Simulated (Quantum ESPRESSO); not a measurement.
## CaF2 (Fluorite): modes at Γ and the response to a field

Which modes does CaF2 (Fluorite) have at the zone centre?

Main program and level: Quantum ESPRESSO 7.5; DFT LDA, scalar-relativistic, plane waves, GBRV ultrasoft pseudopotentials.

**What experiment says.**

“Microwave characterisation of CaF2 at cryogenic temperatures using a dielectric resonator technique” (2012, arxiv:1209.0110) reports for CaF2, fluorite, by TE011 dielectric resonator (Bridgman-grown crystal machined into a cylinder, 81 K): static dielectric constant (real relative permittivity at 29.25 GHz, 81 K) 6.505 ± 0.026 [Microwave value at 29.25 GHz; uncertainty dominated by sample dimensions].

## (1) The starting structure

Symmetry: Fm-3m, No. 225, cubic system. The conventional cell has a = 5.462 Å, b = 5.462 Å, c = 5.462 Å, α = 90.00°, β = 90.00°, γ = 90.00°. Nearest to Ca lie 8 F at 2.37 Å. Nearest to F lie 4 Ca at 2.37 Å. Farther neighbours and most contacts between anions are not listed.

## (2) A first look

A cheap run with smearing and empty bands tells whether the crystal has a gap, which decides between fixed occupations and smearing later on.

Input file probe.in:

```
&CONTROL
  calculation = 'scf'
  prefix      = 'x'
  outdir      = './tmp'
  pseudo_dir  = './pseudo'
  tprnfor     = .true.
  tstress     = .true.
  verbosity   = 'high'
/
&SYSTEM
  ibrav       = 2
  celldm(1)   = 10.32168409
  nat         = 3
  ntyp        = 2
  ecutwfc     = 55.0
  ecutrho     = 440.0
  occupations = 'smearing'
  smearing    = 'gaussian'
  degauss     = 0.01
/
&ELECTRONS
  conv_thr         = 1.0d-07
  mixing_beta      = 0.7
  electron_maxstep = 100
/
ATOMIC_SPECIES
 Ca     40.0780  Ca.upf
 F      18.9984  F.upf
ATOMIC_POSITIONS crystal
 Ca     0.000000000   0.000000000   0.000000000
 F      0.750000000   0.750000000   0.750000000
 F      0.250000000   0.250000000   0.250000000
K_POINTS automatic
 6 6 6 0 0 0
```

The run is started by

```sh
> OMP_NUM_THREADS=1 mpirun -n 4 pw.x -nk 4 -in probe.in > probe.out
```

The log of the run:

```text
[banners, grids, parts of the stress and lines that vanish by symmetry left out]
Program PWSCF v.7.5
     bravais-lattice index     =            2
     lattice parameter (alat)  =      10.3217  a.u.
[...]
kinetic-energy cutoff     =      55.0000  Ry
     charge density cutoff     =     440.0000  Ry
     scf convergence threshold =      1.0E-07
[...]
Exchange-correlation=  SLA  PZ   NOGX NOGC
                           (   1   1   0   0   0   0   0)
[...]
48 Sym. Ops., with inversion, found
[...]
(     0          1          0      )
                  (     0          0          1      )
[...]
(  0.0000000  1.0000000  0.0000000 )
                  (  0.0000000  0.0000000  1.0000000 )
[...]
(     1          0         -1      )
                  (     0          0         -1      )
[...]
(     0          1         -1      )
                  (     0          1          0      )
[...]
( -1.0000000  0.0000000  0.0000000 )
                  (  0.0000000  1.0000000  0.0000000 )
[...]
number of k points=    16  Gaussian smearing, width (Ry)=  0.0100
[...]
End of self-consistent calculation
[...]
the Fermi energy is     6.2296 ev
!    total energy              =    -172.58985462 Ry
[...]
convergence has been achieved in   7 iterations
[...]
atom    1 type  1   force =     0.00000000    0.00000000    0.00000000
     atom    2 type  2   force =     0.00000000    0.00000000    0.00000000
     atom    3 type  2   force =     0.00000000    0.00000000    0.00000000
[...]
Total force =     0.000000     Total SCF correction =     0.000000
[...]
total   stress  (Ry/bohr**3)                   (kbar)     P=      -64.10
[...]
XML data file, charge density, pseudopotentials, collected wavefunctions

   JOB DONE.
```

The job ended after 7.1 s (4 MPI ranks of Intel Xeon Platinum 8488C (Sapphire Rapids), shared host).

Numbers from this step:

```yaml
volume_per_atom: 13.58 Å³
pressure: -6.410 GPa
gap_on_the_k_mesh: 6.903 eV
```

A gap of 6.9 eV opens on this mesh, so the crystal is taken as an insulator; the start stands at -6.4 GPa.

## (3) Relaxing the cell and atoms

The relaxation runs at a cutoff a fifth above that of the response, since stress converges more slowly with the basis than frequencies do. Forces and stress are brought to rest with tight thresholds.

Input file relax.in:

```
&CONTROL
  calculation   = 'vc-relax'
  prefix        = 'x'
  outdir        = './tmp'
  pseudo_dir    = './pseudo'
  tprnfor       = .true.
  tstress       = .true.
  forc_conv_thr = 2.0d-05
  etot_conv_thr = 1.0d-07
  nstep         = 40
/
&SYSTEM
  ibrav       = 2
  celldm(1)   = 10.32168409
  nat         = 3
  ntyp        = 2
  ecutwfc     = 66
  ecutrho     = 528.0
  occupations = 'fixed'
  nbnd        = 14
/
&ELECTRONS
  conv_thr         = 1.0d-11
  mixing_beta      = 0.7
  electron_maxstep = 100
/
&IONS
/
&CELL
  press_conv_thr = 0.2
/
ATOMIC_SPECIES
 Ca     40.0780  Ca.upf
 F      18.9984  F.upf
ATOMIC_POSITIONS crystal
 Ca     0.000000000   0.000000000   0.000000000
 F      0.750000000   0.750000000   0.750000000
 F      0.250000000   0.250000000   0.250000000
K_POINTS automatic
 8 8 8 0 0 0
```

The run is started by

```sh
> OMP_NUM_THREADS=1 mpirun -n 4 pw.x -nk 4 -in relax.in > relax.out
```

The log of the run:

```text
[banners, grids, parts of the stress and lines that vanish by symmetry left out]
[banner, memory and clock lines left out]
Program PWSCF v.7.5

[...]
kinetic-energy cutoff     =      66.0000  Ry
     charge density cutoff     =     528.0000  Ry
     scf convergence threshold =      1.0E-11
[...]
energy convergence thresh.=      1.0E-07
     force convergence thresh. =      2.0E-05
     press convergence thresh. =      2.0E-01
     Exchange-correlation=  SLA  PZ   NOGX NOGC
                           (   1   1   0   0   0   0   0)
[...]
48 Sym. Ops., with inversion, found
[...]
number of k points=    29
[...]
End of self-consistent calculation
[...]
highest occupied, lowest unoccupied level (ev):     2.9371    9.8389
!    total energy              =    -172.58990349 Ry
[...]
convergence has been achieved in  12 iterations
[...]
atom    1 type  1   force =     0.00000000    0.00000000   -0.00000000
     atom    2 type  2   force =     0.00000000    0.00000000    0.00000000
     atom    3 type  2   force =     0.00000000    0.00000000    0.00000000
     Total force =     0.000000     Total SCF correction =     0.000000
[...]
total   stress  (Ry/bohr**3)                   (kbar)     P=      -64.55
[...]
number of bfgs steps    =   0
[...]
CELL_PARAMETERS (alat= 10.32168409)
[...]
ATOMIC_POSITIONS (crystal)
Ca              -0.0000000000       -0.0000000000        0.0000000000
F                0.7500000000        0.7500000000        0.7500000000
F                0.2500000000        0.2500000000        0.2500000000
[...]
New effective cutoffs (rho, wfc):  539.45   67.45
[...]
End of self-consistent calculation
[...]
highest occupied, lowest unoccupied level (ev):     3.2647   10.3618
!    total energy              =    -172.59306612 Ry
[...]
convergence has been achieved in   7 iterations
[...]
atom    1 type  1   force =     0.00000000    0.00000000    0.00000000
     atom    2 type  2   force =    -0.00000000   -0.00000000    0.00000000
     atom    3 type  2   force =    -0.00000000   -0.00000000   -0.00000000
     Total force =     0.000000     Total SCF correction =     0.000000
[...]
total   stress  (Ry/bohr**3)                   (kbar)     P=      -39.13
[...]
number of bfgs steps    =   1
[...]
CELL_PARAMETERS (alat= 10.32168409)
[...]
ATOMIC_POSITIONS (crystal)
Ca              -0.0000000000        0.0000000000       -0.0000000000
[...]
New effective cutoffs (rho, wfc):  557.31   69.69
[...]
End of self-consistent calculation
[...]
highest occupied, lowest unoccupied level (ev):     3.7724   11.1674
!    total energy              =    -172.59454729 Ry
[...]
convergence has been achieved in   9 iterations
[...]
atom    1 type  1   force =    -0.00000000    0.00000000   -0.00000000
     atom    2 type  2   force =     0.00000000    0.00000000   -0.00000000
     atom    3 type  2   force =     0.00000000    0.00000000   -0.00000000
     Total force =     0.000000     Total SCF correction =     0.000000
[...]
total   stress  (Ry/bohr**3)                   (kbar)     P=        6.56
[...]
number of bfgs steps    =   2
[...]
CELL_PARAMETERS (alat= 10.32168409)
[...]
ATOMIC_POSITIONS (crystal)
[...]
New effective cutoffs (rho, wfc):  554.76   69.37
[...]
End of self-consistent calculation
[...]
highest occupied, lowest unoccupied level (ev):     3.6993   11.0517
!    total energy              =    -172.59458415 Ry
[...]
convergence has been achieved in   7 iterations
[...]
atom    1 type  1   force =     0.00000000    0.00000000    0.00000000
     atom    2 type  2   force =    -0.00000000    0.00000000    0.00000000
     atom    3 type  2   force =     0.00000000   -0.00000000   -0.00000000
     Total force =     0.000000     Total SCF correction =     0.000000
[...]
total   stress  (Ry/bohr**3)                   (kbar)     P=       -0.51
[...]
number of bfgs steps    =   3
[...]
CELL_PARAMETERS (alat= 10.32168409)
[...]
ATOMIC_POSITIONS (crystal)
[...]
New effective cutoffs (rho, wfc):  554.95   69.39
[...]
End of self-consistent calculation
[...]
highest occupied, lowest unoccupied level (ev):     3.7045   11.0600
!    total energy              =    -172.59458437 Ry
[...]
convergence has been achieved in   5 iterations
[...]
atom    1 type  1   force =     0.00000000    0.00000000    0.00000000
     atom    2 type  2   force =    -0.00000000   -0.00000000    0.00000000
     atom    3 type  2   force =    -0.00000000   -0.00000000   -0.00000000
     Total force =     0.000000     Total SCF correction =     0.000000
[...]
total   stress  (Ry/bohr**3)                   (kbar)     P=       -0.00
[...]
number of bfgs steps    =   4
[...]
small trust_radius: resetting bfgs history
[...]
CELL_PARAMETERS (alat= 10.32168409)
[...]
ATOMIC_POSITIONS (crystal)
[...]
New effective cutoffs (rho, wfc):  554.95   69.39
[...]
End of self-consistent calculation
[...]
highest occupied, lowest unoccupied level (ev):     3.7045   11.0601
!    total energy              =    -172.59458437 Ry
[...]
convergence has been achieved in   1 iterations
[...]
atom    1 type  1   force =     0.00000000    0.00000000    0.00000000
     atom    2 type  2   force =     0.00000000    0.00000000   -0.00000000
     atom    3 type  2   force =    -0.00000000   -0.00000000    0.00000000
     Total force =     0.000000     Total SCF correction =     0.000000
[...]
total   stress  (Ry/bohr**3)                   (kbar)     P=       -0.00
[...]
bfgs converged in   6 scf cycles and   5 bfgs steps
[...]
End of BFGS Geometry Optimization
     Final enthalpy           =    -172.5945843683 Ry
     File ./tmp/x.bfgs deleted, as requested
[...]
CELL_PARAMETERS (alat= 10.32168409)
[...]
ATOMIC_POSITIONS (crystal)
[...]
F                0.7500000000        0.7500000000        0.7500000000
F                0.2500000000        0.2500000000        0.2500000000
[...]
Final scf calculation at the relaxed structure.
[...]
kinetic-energy cutoff     =      66.0000  Ry
     charge density cutoff     =     528.0000  Ry
     scf convergence threshold =      1.0E-13
[...]
press convergence thresh. =      2.0E-01
     Exchange-correlation=  SLA  PZ   NOGX NOGC
                           (   1   1   0   0   0   0   0)
[...]
48 Sym. Ops., with inversion, found
[...]
number of k points=    29
[...]
c_bands:  1 eigenvalues not converged
[...]
End of self-consistent calculation
[...]
highest occupied, lowest unoccupied level (ev):     3.7045   11.0601
!    total energy              =    -172.59456362 Ry
[...]
convergence has been achieved in  13 iterations
[...]
atom    1 type  1   force =     0.00000000    0.00000000   -0.00000000
     atom    2 type  2   force =    -0.00000000   -0.00000000    0.00000000
     atom    3 type  2   force =    -0.00000000   -0.00000000   -0.00000000
     Total force =     0.000000     Total SCF correction =     0.000000
[...]
total   stress  (Ry/bohr**3)                   (kbar)     P=        0.07
[...]
XML data file, charge density, pseudopotentials, collected wavefunctions
```

Elapsed: 58 s, on 4 MPI ranks; 3.8 min of CPU time.

Relaxation path:

| step | energy less that of the first step (eV) | largest force (eV/Å) | pressure (GPa) | volume (Å³) |
| --- | --- | --- | --- | --- |
| 1 | 0.0000 | 0.0000 | -6.46 | 40.74 |
| 2 | -0.0430 | 0.0000 | -3.91 | 39.41 |
| 3 | -0.0632 | 0.0000 | 0.66 | 37.53 |
| 4 | -0.0637 | 0.0000 | -0.05 | 37.79 |
| 5 | -0.0637 | 0.0000 | 0.00 | 37.77 |
| 6 | -0.0637 | 0.0000 | 0.00 | 37.77 |
| 7 | -0.0634 | 0.0000 | 0.01 | 37.77 |

| conventional cell, symmetrised | before | after | change |
| --- | --- | --- | --- |
| a (Å) | 5.462 | 5.326 | -2.5 % |
| b (Å) | 5.462 | 5.326 | -2.5 % |
| c (Å) | 5.462 | 5.326 | -2.5 % |
| volume (Å³/atom) | 13.58 | 12.59 | -7.3 % |

Final coordinates:

```xyz
3
Lattice="-2.6631 0.0000 2.6631 0.0000 2.6631 2.6631 -2.6631 2.6631 0.0000" Properties=species:S:1:pos:R:3 pbc="T T T"
Ca    0.0000    0.0000    0.0000
F    -3.9946    3.9946    3.9946
F    -1.3315    1.3315    1.3315
```

The last row of the table of steps is pw.x's closing run on a basis chosen anew for the final cell, so its energy can jump.

Numbers from this step:

- volume per atom: 12.59 Å³
- pressure: 0.007000 GPa
- gap on the k-mesh: 7.356 eV

The volume changes by -7.3 % from the cell with which this run began.

## (4) Self-consistent run for the response

The response is built on this ground state, so it is converged far tighter than an energy would need. With a gap, occupations are fixed, which also allows the response to an electric field.

Input file scf.in:

```
&CONTROL
  calculation = 'scf'
  prefix      = 'x'
  outdir      = './tmp'
  pseudo_dir  = './pseudo'
  tprnfor     = .true.
  tstress     = .true.
/
&SYSTEM
  ibrav       = 2
  celldm(1)   = 10.06488315
  nat         = 3
  ntyp        = 2
  ecutwfc     = 55.0
  ecutrho     = 440.0
  occupations = 'fixed'
  nbnd        = 14
/
&ELECTRONS
  conv_thr         = 1.0d-12
  mixing_beta      = 0.7
  electron_maxstep = 100
/
ATOMIC_SPECIES
 Ca     40.0780  Ca.upf
 F      18.9984  F.upf
ATOMIC_POSITIONS crystal
 Ca     0.000000000   0.000000000   0.000000000
 F      0.750000000   0.750000000   0.750000000
 F      0.250000000   0.250000000   0.250000000
K_POINTS automatic
 8 8 8 0 0 0
```

The run is started by

```sh
> OMP_NUM_THREADS=1 mpirun -n 4 pw.x -nk 4 -in scf.in > scf.out
```

The log of the run:

```text
[banners, grids, parts of the stress and lines that vanish by symmetry left out]
[banner, memory and clock lines left out]
Program PWSCF v.7.5

[...]
kinetic-energy cutoff     =      55.0000  Ry
     charge density cutoff     =     440.0000  Ry
     scf convergence threshold =      1.0E-12
[...]
Exchange-correlation=  SLA  PZ   NOGX NOGC
                           (   1   1   0   0   0   0   0)
[...]
48 Sym. Ops., with inversion, found
[...]
number of k points=    29
[...]
End of self-consistent calculation
[...]
highest occupied, lowest unoccupied level (ev):     3.7045   11.0601
!    total energy              =    -172.59451391 Ry
[...]
convergence has been achieved in  11 iterations
[...]
atom    1 type  1   force =     0.00000000    0.00000000    0.00000000
     atom    2 type  2   force =     0.00000000    0.00000000    0.00000000
     atom    3 type  2   force =     0.00000000    0.00000000    0.00000000
     Total force =     0.000000     Total SCF correction =     0.000000
[...]
total   stress  (Ry/bohr**3)                   (kbar)     P=       -0.02
[...]
XML data file, charge density, pseudopotentials, collected wavefunctions
```

Run time: 11 s. Hardware: 4 MPI ranks.

This step gave:

```yaml
pressure: -0.002 GPa
```

The cell stands at -0.002 GPa, close enough for phonons.

[end of part 1 of 4]

[Host names and launcher messages were left out of these logs when they were recorded.]

[Logs are printed without paths, hosts, clocks, repeated set-up lines and the standing remarks that a program may print on its own settings, such as how far it seeks lower states.]

[Hosts, paths, dates, database ids (printed as entryN), source tags and the programs' standing remarks are cut or masked in the printed files.]
